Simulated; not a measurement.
## V_N-V_Al (−1) in a 54-atom cell of AlN (F-43m)

Wanted: the geometry of V_N-V_Al at charge −1 in AlN (F-43m), and the states that it brings. We take a cell of 54 host atoms with 1 N and 1 Al taken out.

Main program and level: unnamed code; plane-wave PAW DFT, r2SCAN and PBEsol; relaxation and single points of a defect supercell at fixed charge in a uniform background.

## 1. The starting structure

The cell holds 52 atoms: 26 Al and 26 N. Cell: a = 9.270 Å, b = 9.270 Å, c = 9.270 Å, α = 60.0°, β = 60.0°, γ = 60.0°. It derives from AlN (space group F-43m). Nearest the centre at fractional (0.375, 0.375, 0.542): N12 at 2.38 Å, N24 at 2.38 Å, Al31 at 2.38 Å, Al43 at 2.38 Å, Al27 at 2.38 Å, N28 at 2.38 Å, N10 at 3.23 Å, N16 at 3.23 Å. The cell carries charge −1.

As a file:

```xyz
52
Lattice="0.0000 6.5546 6.5546 6.5546 0.0000 6.5546 6.5546 6.5546 0.0000" Properties=species:S:1:pos:R:3 pbc="T T T"
Al    0.0000    0.0000    0.0000
N     1.0924    1.0924    1.0924
Al    2.1849    2.1849    0.0000
N     3.2773    3.2773    1.0924
Al    4.3698    4.3698    0.0000
N     5.4622    5.4622    1.0924
Al    2.1849    0.0000    2.1849
N     3.2773    1.0924    3.2773
Al    4.3698    2.1849    2.1849
N     5.4622    3.2773    3.2773
Al    6.5546    4.3698    2.1849
N     7.6471    5.4622    3.2773
Al    4.3698    0.0000    4.3698
N     5.4622    1.0924    5.4622
Al    6.5546    2.1849    4.3698
N     7.6471    3.2773    5.4622
Al    8.7395    4.3698    4.3698
N     9.8320    5.4622    5.4622
Al    0.0000    2.1849    2.1849
N     1.0924    3.2773    3.2773
Al    2.1849    4.3698    2.1849
N     3.2773    5.4622    3.2773
Al    4.3698    6.5546    2.1849
N     5.4622    7.6471    3.2773
Al    2.1849    2.1849    4.3698
N     3.2773    3.2773    5.4622
Al    4.3698    4.3698    4.3698
N     7.6471    7.6471    5.4622
Al    4.3698    2.1849    6.5546
N     5.4622    3.2773    7.6471
Al    6.5546    4.3698    6.5546
N     7.6471    5.4622    7.6471
Al    8.7395    6.5546    6.5546
N     9.8320    7.6471    7.6471
Al    0.0000    4.3698    4.3698
N     1.0924    5.4622    5.4622
Al    2.1849    6.5546    4.3698
N     3.2773    7.6471    5.4622
Al    4.3698    8.7395    4.3698
N     5.4622    9.8320    5.4622
Al    2.1849    4.3698    6.5546
N     3.2773    5.4622    7.6471
Al    4.3698    6.5546    6.5546
N     5.4622    7.6471    7.6471
Al    6.5546    8.7395    6.5546
N     7.6471    9.8320    7.6471
Al    4.3698    4.3698    8.7395
N     5.4622    5.4622    9.8320
Al    6.5546    6.5546    8.7395
N     7.6471    7.6471    9.8320
Al    8.7395    8.7395    8.7395
N     9.8320    9.8320    9.8320
```

The host's dielectric constants go in as inputs: 4.64 for the electrons alone, 8.52 with the ions, computed on the host (DFPT, PBEsol, on the r2SCAN cell), and a cell off the functional's own equilibrium shifts the ionic part.

The cell's shortest repeat is 9.3 Å.

The total moment is held at 1 μB.

## 2. Relaxing the atoms, r2SCAN

Each atom starts 0.05 Å or so off its site in a random direction: a symmetric start keeps its symmetry, and would miss off-centre moves and Jahn–Teller distortions. Forces are taken at one point at (¼, ¼, ¼). The cell holds 1 electron more than the neutral one, with a uniform background that keeps it neutral on the whole. The electron count is odd, so at least one spin is unpaired; this run locks the moment at 1 μB.

qm1_M1.relax/input.yaml reads:

```yaml
crystal:
  lattice:
    - [0.0, 6.55463774, 6.55463774]
    - [6.55463774, 0.0, 6.55463774]
    - [6.55463774, 6.55463774, 0.0]
  atoms:
    - { symbol: Al, position: [0.0, 0.0, 0.0] }
    - { symbol: "N", position: [0.08333333, 0.08333333, 0.08333333] }
    - { symbol: Al, position: [0.0, 0.0, 0.33333333] }
    - { symbol: "N", position: [0.08333333, 0.08333333, 0.41666667] }
    - { symbol: Al, position: [0.0, 0.0, 0.66666667] }
    - { symbol: "N", position: [0.08333333, 0.08333333, 0.75] }
    - { symbol: Al, position: [0.0, 0.33333333, 0.0] }
    - { symbol: "N", position: [0.08333333, 0.41666667, 0.08333333] }
    - { symbol: Al, position: [0.0, 0.33333333, 0.33333333] }
    - { symbol: "N", position: [0.08333333, 0.41666667, 0.41666667] }
    - { symbol: Al, position: [0.0, 0.33333333, 0.66666667] }
    - { symbol: "N", position: [0.08333333, 0.41666667, 0.75] }
    - { symbol: Al, position: [0.0, 0.66666667, 0.0] }
    - { symbol: "N", position: [0.08333333, 0.75, 0.08333333] }
    - { symbol: Al, position: [0.0, 0.66666667, 0.33333333] }
    - { symbol: "N", position: [0.08333333, 0.75, 0.41666667] }
    - { symbol: Al, position: [0.0, 0.66666667, 0.66666667] }
    - { symbol: "N", position: [0.08333333, 0.75, 0.75] }
    - { symbol: Al, position: [0.33333333, 0.0, 0.0] }
    - { symbol: "N", position: [0.41666667, 0.08333333, 0.08333333] }
    - { symbol: Al, position: [0.33333333, 0.0, 0.33333333] }
    - { symbol: "N", position: [0.41666667, 0.08333333, 0.41666667] }
    - { symbol: Al, position: [0.33333333, 0.0, 0.66666667] }
    - { symbol: "N", position: [0.41666667, 0.08333333, 0.75] }
    - { symbol: Al, position: [0.33333333, 0.33333333, 0.0] }
    - { symbol: "N", position: [0.41666667, 0.41666667, 0.08333333] }
    - { symbol: Al, position: [0.33333333, 0.33333333, 0.33333333] }
    - { symbol: "N", position: [0.41666667, 0.41666667, 0.75] }
    - { symbol: Al, position: [0.33333333, 0.66666667, 0.0] }
    - { symbol: "N", position: [0.41666667, 0.75, 0.08333333] }
    - { symbol: Al, position: [0.33333333, 0.66666667, 0.33333333] }
    - { symbol: "N", position: [0.41666667, 0.75, 0.41666667] }
    - { symbol: Al, position: [0.33333333, 0.66666667, 0.66666667] }
    - { symbol: "N", position: [0.41666667, 0.75, 0.75] }
    - { symbol: Al, position: [0.66666667, 0.0, 0.0] }
    - { symbol: "N", position: [0.75, 0.08333333, 0.08333333] }
    - { symbol: Al, position: [0.66666667, 0.0, 0.33333333] }
    - { symbol: "N", position: [0.75, 0.08333333, 0.41666667] }
    - { symbol: Al, position: [0.66666667, 0.0, 0.66666667] }
    - { symbol: "N", position: [0.75, 0.08333333, 0.75] }
    - { symbol: Al, position: [0.66666667, 0.33333333, 0.0] }
    - { symbol: "N", position: [0.75, 0.41666667, 0.08333333] }
    - { symbol: Al, position: [0.66666667, 0.33333333, 0.33333333] }
    - { symbol: "N", position: [0.75, 0.41666667, 0.41666667] }
    - { symbol: Al, position: [0.66666667, 0.33333333, 0.66666667] }
    - { symbol: "N", position: [0.75, 0.41666667, 0.75] }
    - { symbol: Al, position: [0.66666667, 0.66666667, 0.0] }
    - { symbol: "N", position: [0.75, 0.75, 0.08333333] }
    - { symbol: Al, position: [0.66666667, 0.66666667, 0.33333333] }
    - { symbol: "N", position: [0.75, 0.75, 0.41666667] }
    - { symbol: Al, position: [0.66666667, 0.66666667, 0.66666667] }
    - { symbol: "N", position: [0.75, 0.75, 0.75] }
  host:
    repeats: [3, 3, 3]
    atoms:
      - { symbol: Al, position: [0.0, 0.0, 0.0] }
      - { symbol: "N", position: [0.25, 0.25, 0.25] }
total_charge: -1
basis:
  ecutwfc: 500
  xc_grid: 2
hamiltonian:
  xc: r2scan
kpoints:
  mp_grid: { grid: [1, 1, 1], shift: [0.25, 0.25, 0.25] }
magnetization:
  spin_polarized: true
  initial_magnetization: 1
  spin_locking: { lock_magnetization: hard }
scf:
  occupations: { method: fixed }
  max_iter: 60
output:
  forces: true
  charged_corrections:
    epsilon: 4.64
    static_epsilon: 8.52
    defect_position: [0.375, 0.375, 0.541667]
relax:
  f_tol: 0.02
  max_steps: 80
  random_displacement: { amplitude: 0.05, seed: 3563 }
checkpoint:
  write: "../qm1_M1.relax.run"
  compress: false
  write_wavefunctions: true
  write_every: 100000
```

Started as:

```console
$ dft run input.yaml --threads 4 --pin off --max-ram 7536MiB --backend cpu --events-out ev --progress --plain --runs-dir out
```

Numbers of over 12 decimals in the logs are rounded to 6 here.

What it wrote:

```text
[... repeated set-up lines and file paths are left out, and long positions are rounded to six places ...]
Warning: This run holds its total moment fixed (magnetization.spin_locking.lock_magnetization: hard) and mixes its density by anderson or broyden (scf.mixing.algorithm, typed or taken by auto). [...]
Engine: dft, aarch64-unknown-linux-gnu
Pseudopotentials: kind: paw
Pseudopotential: Al, paw, valence charge 3, recommended cutoff 500 eV (meta_gga), Al.paw
Pseudopotential: N, paw, valence charge 5, recommended cutoff 500 eV (meta_gga), N.paw
Functional definition: r2SCAN
  parameter k0 = 0.174
  parameter k1 = 0.065
  parameter a1 = 4.9479
  exchange = r2scan_x(k0 = k0, k1 = k1, a1 = a1)
  correlation = r2scan_c
Crystal: 52 atoms, lattice volume = 563.217 Å³
Basis set: ecut = 500 eV, 14331 PW (Γ), exchange–correlation on 144×144×144 points (8 copies of the dense FFT grid, shifted against one another)
Bands: 157, of which v1, the nominal top of the filled ones, is band 105 counted from 1 (104 counted from 0)
Symmetry: 1 space group operations
k-points: 1
Non-local potential: Al, projectors of the file, l = 0: 2, l = 1: 2, l = 2: 1
Non-local potential: N, projectors of the file, l = 0: 2, l = 1: 2, l = 2: 1
PAW form: soft (Blöchl's): semilocal exchange-correlation on the pseudo side does not see the compensation charge
PAW frozen core: Al, regenerated for the run's functional (the file was generated under x = pbe(κ = 0.804, μ = 0.219515), c = pbe(β = 0.066725))
PAW frozen core: N, regenerated for the run's functional (the file was generated under x = pbe(κ = 0.804, μ = 0.219515), c = pbe(β = 0.066725))
PAW one-centre angular grid: Al, 302 points (default); XC on 160 Gauss nodes
PAW one-centre angular grid: N, 302 points (default); XC on 160 Gauss nodes
Initial density: superposition of atomic densities (chi_scale 0.1, normalization cell, long waves kept (reshape's long-wave potential 0.14 eV rms))
Starting moments: Σ|m| = 1 μB on 52 of 52 sites
Initial wavefunctions: pseudopotential atomic-orbital guess
Functional: x = r2scan, c = r2scan; τ floored in thin density (d = 2e-4 eV/Å³)
SCF iter   1: F=—  HF=-24143.574605 eV  |F-HF|=—  |Δ(HF+E_count)|=         —  Δρ=6.48e-2 (↑6.36e-2 ↓6.48e-2)  dr2=1.21e2  dr2_τ=3.63e0  dr2_m=7.04e-2  M=1.000 μB ∫|m|=1.009 μB  β_m=1.20  ethr=3.10e-3  ⟨swp⟩=5.0  Hψ=1036  notcnv=0  defer=100
preconditioner: auto → Resta (q_TF=auto, 2.313 Å⁻¹)  ε∞=3.3  [insulator: Δε(μ)=0.930 eV  Ē_g=14.881 eV  n_scr=112 (ndim 8)  ℏωp=22.6 eV  f_vac=0.000  ε∞_Penn≈3.3]
spin=Collinear: Resta preconditioning applied to the charge; magnetization (m = ρ↑ − ρ↓) channel mixes plain (no charge-response kernel on spin).
SCF iter   2: F=—  HF=-24121.285364 eV  |F-HF|=—  |Δ(HF+E_count)|=    2.23e1  Δρ=3.34e-2 (↑3.34e-2 ↓3.31e-2)  dr2=3.24e1  dr2_τ=3.01e-1  dr2_m=3.49e-3  M=1.000 μB ∫|m|=1.079 μB  β_m=1.20  ethr=3.10e-3  ⟨swp⟩=3.0  Hψ=554  notcnv=0  defer=101  κ⁻¹=1.0e0(r=1)
SCF iter   3: F=—  HF=-24118.499190 eV  |F-HF|=—  |Δ(HF+E_count)|=    2.79e0  Δρ=2.36e-2 (↑1.73e-2 ↓2.36e-2)  dr2=6.81e0  dr2_τ=8.01e-2  dr2_m=3.11e-1  M=1.000 μB ∫|m|=1.301 μB  β_m=1.20  ethr=3.10e-3  ⟨swp⟩=3.0  Hψ=501  notcnv=0  defer=99  κ⁻¹=1.0e-1(r=2)
SCF iter   4: F=—  HF=-24119.126493 eV  |F-HF|=—  |Δ(HF+E_count)|=   6.27e-1  Δρ=1.56e-2 (↑1.41e-2 ↓1.56e-2)  dr2=3.63e0  dr2_τ=3.48e-2  dr2_m=2.58e-2  M=1.000 μB ∫|m|=1.237 μB  β_m=1.20  ethr=3.10e-3  ⟨swp⟩=2.0  Hψ=439  notcnv=0  defer=98  κ⁻¹=1.4e-2(r=3)
SCF iter   5: F=—  HF=-24119.258459 eV  |F-HF|=—  |Δ(HF+E_count)|=   1.32e-1  Δρ=6.87e-3 (↑6.87e-3 ↓6.71e-3)  dr2=6.69e-1  dr2_τ=8.38e-3  dr2_m=4.39e-3  M=1.000 μB ∫|m|=1.262 μB  β_m=1.20  ethr=1.74e-3  ⟨swp⟩=2.0  Hψ=499  notcnv=0  defer=100  κ⁻¹=2.5e-3(r=4)
SCF iter   6: F=—  HF=-24119.335633 eV  |F-HF|=—  |Δ(HF+E_count)|=   7.72e-2  Δρ=2.59e-3 (↑1.93e-3 ↓2.59e-3)  dr2=8.87e-2  dr2_τ=1.00e-3  dr2_m=3.81e-3  M=1.000 μB ∫|m|=1.224 μB  β_m=1.20  ethr=3.20e-4  ⟨swp⟩=2.5  Hψ=442  notcnv=0  defer=101  κ⁻¹=7.9e-4(r=5)
SCF iter   7: F=—  HF=-24119.347940 eV  |F-HF|=—  |Δ(HF+E_count)|=   1.23e-2  Δρ=2.54e-3 (↑9.27e-4 ↓2.54e-3)  dr2=6.03e-2  dr2_τ=1.06e-3  dr2_m=8.51e-3  M=1.000 μB ∫|m|=1.213 μB  β_m=1.20  ethr=4.25e-5  ⟨swp⟩=2.5  Hψ=446  notcnv=0  defer=101  κ⁻¹=5.4e-4(r=6)
SCF iter   8: F=—  HF=-24119.351437 eV  |F-HF|=—  |Δ(HF+E_count)|=   3.50e-3  Δρ=2.68e-3 (↑7.89e-4 ↓2.68e-3)  dr2=7.50e-2  dr2_τ=9.24e-4  dr2_m=8.35e-3  M=1.000 μB ∫|m|=1.213 μB  β_m=1.20  ethr=2.88e-5  ⟨swp⟩=2.0  Hψ=302  notcnv=0  defer=101  κ⁻¹=1.6e-5(r=7)
SCF iter   9: F=—  HF=-24119.351419 eV  |F-HF|=—  |Δ(HF+E_count)|=   1.78e-5  Δρ=2.65e-3 (↑7.88e-4 ↓2.65e-3)  dr2=7.40e-2  dr2_τ=9.06e-4  dr2_m=8.20e-3  M=1.000 μB ∫|m|=1.213 μB  β_m=1.20  ethr=2.88e-5  ⟨swp⟩=1.0  Hψ=220  notcnv=0  defer=94  κ⁻¹=2.6e-8(r=8)
SCF iter  10: F=—  HF=-24119.349697 eV  |F-HF|=—  |Δ(HF+E_count)|=   1.72e-3  Δρ=1.84e-3 (↑5.65e-4 ↓1.84e-3)  dr2=3.42e-2  dr2_τ=5.65e-4  dr2_m=4.12e-3  M=1.000 μB ∫|m|=1.210 μB  β_m=1.20  ethr=2.88e-5  ⟨swp⟩=3.0  Hψ=396  notcnv=0  defer=101  κ⁻¹=1.3e-8(r=8)
[...]
relax step   4: F+E_penalty+E_count = -24121.61648575 eV  Δ(F+E_penalty+E_count) = +1.020e-1 eV  max|allowed force component| = 1.048e0 eV/Å  Δτ_max = 0.0917 Å  (11 SCF iters, dr2 threshold 1.88e-5 eV, rejected (line search))
[...]
relax step   5: F+E_penalty+E_count = -24121.74150344 eV  Δ(F+E_penalty+E_count) = -2.306e-2 eV  max|allowed force component| = 1.635e-2 eV/Å  Δτ_max = 0.0265 Å  (13 SCF iters, accepted)
NSCF: frozen V_eff on 1 k-points
the band table was solved once a step of the walk had ended and its energy, with any forces and stress, was formed, with the checks that follow a solve (1917 applications of the Hamiltonian). They found nothing against the state; [...]
iter 1 solved again at ethr=3.03e-12 eV; its pass at ethr=3.10e-3 eV (dr2=6.32e-9 eV) is discarded
SCF iter   1: F=—  HF=-24121.741503 eV  |F-HF|=—  |Δ(HF+E_count)|=         —  Δρ=6.19e-7 (↑5.78e-7 ↓6.19e-7)  dr2=6.33e-9  dr2_τ=9.02e-11  dr2_m=1.17e-10  M=1.000 μB ∫|m|=1.196 μB  β_m=1.20  ethr=3.03e-12  ⟨swp⟩=1.5  Hψ=974  notcnv=0
SCF iter   2: F=-24121.741503 eV  HF=-24121.741503 eV  |F-HF|=1.09e-9  |Δ(HF+E_count)|=   1.11e-9  Δρ=4.34e-7 (↑4.16e-7 ↓4.34e-7)  dr2=3.72e-9  dr2_τ=3.49e-11  dr2_m=1.69e-11  M=1.000 μB ∫|m|=1.196 μB  ethr=3.03e-12  ⟨swp⟩=2.0  Hψ=518  notcnv=0
SCF 6 converged in 2 iterations: F = -24121.741503 eV  dr2 = 3.72e-9
NSCF: frozen V_eff on 1 k-points
the band table was solved once a step of the walk had ended and its energy, with any forces and stress, was formed, with the checks that follow a solve (1278 applications of the Hamiltonian). They found nothing against the state; [...]
SCF converged after 2 iterations
Stability not checked: this state was not tested for a lower state beside it, because the mixer in use, unlike msr1, does not test its closes by its own steps (another_mixer; see scf.mixing.algorithm and scf.lower_state_search)
Magnetization: 1.0000 μB (105.0000 up, 104.0000 down)
Absolute magnetization: 1.1988 μB (∫|ρ↑−ρ↓|, with the PAW one-centre terms)
Spin contamination: 0.0124 ħ² per cell (⟨S²⟩ above its minimum at these occupations)
Per-site moments (μB) at R_I (Å): [(1.2960451727394836e-5, 0.778067), (-0.00183353, 0.774507), (-4.23078093126671e-5, 0.774507), [... 49 left out ...]
Free energy (F): -24121.741503 eV
Harris-Foulkes:  -24121.741503 eV  (|F-HF|=1.09e-9)
Internal energy: -24121.741503 eV  (E = F + TS)
E sigma→0 (E₀):  -24121.741503 eV
Fermi energy:    7.764205 (↑ 7.572359, ↓ 7.764205) eV
--- Per-component energies (eV) ---
  E_band       = 222.567055
  E_kinetic    = 4181.582340
  E_local      = -6280.145014  (includes V_loc(G=0)·N_el)
  E_nonlocal   = 1414.890821
  E_hartree    = 2227.289070
  E_xc         = -2573.088303
  E_vxc        = -3102.237970  (∫ρ·V_xc dr)
  E_paw        = -15665.345436  (= ΣΔE_a)
  E_vpaw       = -612.914064  (= ΣTr[D̂ρ^β])
  E_aug_tail   = 0.000433  (compensation charges beyond the density's cutoff)
  E_vtau       = 166.812654  (kinetic-family band-sum trace: ∫τ·v_τ [+ j·A + Jᵃ·Aᵃ] dr)
  E_ewald      = -7424.593925
  E_core_change = -2.331488  (= ΣΔE_core)
  E_smearing   = -0.000000  (= −TS)
  E_closure    = 0.000000  (closes the sum)
  E_deformation_potential = -16.561185  (in the stress; not in F)
  Σ components = -24121.741503   (vs F -24121.741503, Δ=0.00e0)
--- Forces (eV/Å), atoms counted from 1 ---
  atom   1  Al    -0.00006038    -0.00161571    -0.00541041
  atom   2  N     -0.00255685     0.00249555     0.00161325
  [... 7 atoms left out ...]
  atom  10  N      0.00899162     0.00132885     0.00480445
  atom  11  Al    -0.00537319    -0.00094175     0.00039244
  atom  12  N      0.00982115    -0.00477938     0.00132784
  [... 9 atoms left out ...]
  atom  22  N      0.00354054     0.00895198     0.00284991
  atom  23  Al    -0.00615030    -0.00520191    -0.00833377
  atom  24  N      0.00017864     0.00531831    -0.00017081
  [... 2 atoms left out ...]
  atom  27  Al    -0.00788535    -0.00796295    -0.00260277
  atom  28  N      0.01112780     0.00188467    -0.00144131
  [... 2 atoms left out ...]
  atom  31  Al     0.00055424    -0.00253006     0.00433574
  [... 11 atoms left out ...]
  atom  43  Al     0.00262727    -0.00221259     0.00504125
  [... 9 atoms left out ...]
  max |Σ_I F_I| component: 4.31e-2 eV/Å
--- Charged-cell corrections in eV (Makov–Payne, q = -1.000 e, ε = 8.520) ---
  F (periodic)     = -24121.741503  (uncorrected; the corrections below are reported, never added to it)
  E_corr1          = +0.295549  (monopole, q²α_M/2εL)
  F Makov-Payne    = -24121.445954  (F + E_corr1; no measured alignment; for a localised charge, not one spread in a band: unchecked)
  no potential alignment in this run, which stands beside a crystal: run the host's input off dft write-host-input, and read the two finished runs by dft place-levels (neither reads a slab, a wire or a sheet, whose cell leaves a vacuum)
--- Band table (eV) ---
  k-point 0 ↑: bands = ["-9.3899", "-8.6787", "-8.3119", "-8.2903", [... 149 left out ...] "17.4880", "17.5179", "17.9136", "18.0290"]
  k-point 0 ↓: bands = ["-9.3644", "-8.6504", "-8.2906", "-8.2674", [... 149 left out ...] "17.5152", "17.5394", "17.9393", "18.0445"]
--- Relaxed structure (5 steps of the walk, 4 accepted, 0 SCFs on fresh bases) ---
  F+E_penalty+E_count = -24121.74150344 eV   max|allowed force component| = 1.635e-2 eV/Å
  atoms:
    - { symbol: Al, position: [8.607595222854473e-5, 0.001306, -0.000970] }
    - { symbol: N, position: [0.082477, 0.083598, 0.085064] }
    [... 7 atoms left out ...]
    - { symbol: N, position: [0.084777, 0.417246, 0.416343] }
    - { symbol: Al, position: [0.000331, 0.333995, 0.667374] }
    - { symbol: N, position: [0.059692, 0.423764, 0.758116] }
    [... 9 atoms left out ...]
    - { symbol: N, position: [0.416049, 0.086277, 0.416590] }
    - { symbol: Al, position: [0.331237, 0.001051, 0.666464] }
    - { symbol: N, position: [0.425270, 0.055026, 0.760374] }
    [... 2 atoms left out ...]
    - { symbol: Al, position: [0.335291, 0.337240, 0.333500] }
    - { symbol: N, position: [0.423770, 0.423220, 0.757580] }
    [... 2 atoms left out ...]
    - { symbol: Al, position: [0.336661, 0.660296, 0.334110] }
    [... 11 atoms left out ...]
    - { symbol: Al, position: [0.660505, 0.338105, 0.333122] }
    [... 9 atoms left out ...]
```

It took 2.1 min on 4 threads of Arm Neoverse V1, shared host; peak memory 1.8 GiB.

Step by step:

| step | energy less that of the first step (eV) | largest force component (eV/Å) |
| --- | --- | --- |
| 1 | 0.0000 | 2.8155 |
| 2 | -1.8066 | 1.4039 |
| 3 | -2.3672 | 0.4390 |
| 4 | -2.2652 | 1.0479 |
| 5 | -2.3902 | 0.0163 |

Relaxation step 4 was tried and not accepted.

The atoms that moved most (Å, from the sites as typed, ahead of the random displacement, the mean shift of all atoms taken out):

| atom | dx | dy | dz | length |
| --- | --- | --- | --- | --- |
| N24 | -0.122 | 0.125 | -0.130 | 0.218 |
| N12 | 0.095 | -0.102 | -0.109 | 0.177 |
| N28 | 0.088 | 0.096 | 0.089 | 0.158 |
| Al33 | -0.035 | 0.027 | -0.036 | 0.057 |
| Al31 | -0.041 | 0.027 | -0.021 | 0.054 |
| Al43 | 0.025 | -0.042 | -0.010 | 0.050 |
| Al45 | 0.028 | -0.029 | -0.027 | 0.048 |
| Al27 | 0.022 | 0.014 | 0.038 | 0.046 |

The largest force component ends at 0.0163 eV/Å, within the tolerance of 0.02 eV/Å. The energy fell by 2.39 eV, counted from the randomly displaced start.

The atoms nearest to the centre after the run:

| atom | distance (Å) |
| --- | --- |
| Al31 | 2.340 |
| Al27 | 2.344 |
| Al43 | 2.345 |
| N28 | 2.532 |
| N12 | 2.548 |
| N24 | 2.583 |
| Al33 | 3.193 |
| Al17 | 3.200 |
| Al45 | 3.200 |
| N38 | 3.207 |
| N22 | 3.209 |
| Al39 | 3.214 |
| N10 | 3.218 |
| N16 | 3.219 |
| N44 | 3.223 |
| N32 | 3.224 |

(Continued in part 2 of 2.)

[Logs are printed without paths, hosts, clocks, repeated set-up lines and the standing remarks that a program may print on its own settings, such as how far it seeks lower states.]

[Hosts, paths, dates, database ids (printed as entryN), source tags and the programs' standing remarks are cut or masked in the printed files.]

[A defect's name tells the site on which it was built; relaxed atoms can leave that site.]

[For some hosts the program warned that the k-mesh of the response run may be too coarse for force constants and the static dielectric constant; such warnings are not shown here.]
